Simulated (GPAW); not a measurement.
An input for GPAW 26.7.0 (BaO2 (I4/mmm)):

```python
import json
import numpy as np
from gpaw.mpi import world
from gpaw import GPAW

calc = GPAW('gs.gpw').fixed_density(kpts={'size': (8, 8, 8), 'gamma': True},
    nbands=75,
    convergence={'bands': 65},
    txt='nscf.txt')
calc.write('full.gpw', mode='all')
res = {}
kpts = calc.get_ibz_k_points()
res['kpts'] = kpts
res['eigenvalues'] = [calc.get_eigenvalues(kpt=k) for k in range(len(kpts))]
res['n_electrons'] = calc.get_number_of_electrons()

if world.rank == 0:
    with open('result.json', 'w') as f:
        json.dump(res, f, default=lambda x: x.tolist())
```

```sh
mpirun -n 4 gpaw python run.py
```

The stored states that it reads are on a 8×8×8 mesh. Symmetry: I4/mmm, No. 139, tetragonal system. The conventional cell has a = 3.802 Å, b = 3.802 Å, c = 6.779 Å, α = 90.00°, β = 90.00°, γ = 90.00°. Nearest to Ba lie 10 O at 2.65 to 2.79 Å. Nearest to O lie 1 O at 1.48 Å and 5 Ba at 2.65 to 2.79 Å. Farther neighbours and most contacts between anions are not listed.

**Question.** How long will it take on 4 MPI ranks of Arm Neoverse V2, shared host, and how much memory?

It took 41 s; on shared hardware allow 21 s to 82 s. Peak host memory was 0.84 GiB.

[Paths, hosts, dates, memory and timing lines, banners, echoed tables and standing remarks are left out of the program output.]

[Logs are printed without paths, hosts, clocks, repeated set-up lines and the standing remarks that a program may print on its own settings, such as how far it seeks lower states.]

[Runs of the session that timed out or met a known fault of the program may be left out.]

[Hosts, paths, dates, database ids (printed as entryN), source tags and the programs' standing remarks are cut or masked in the printed files.]
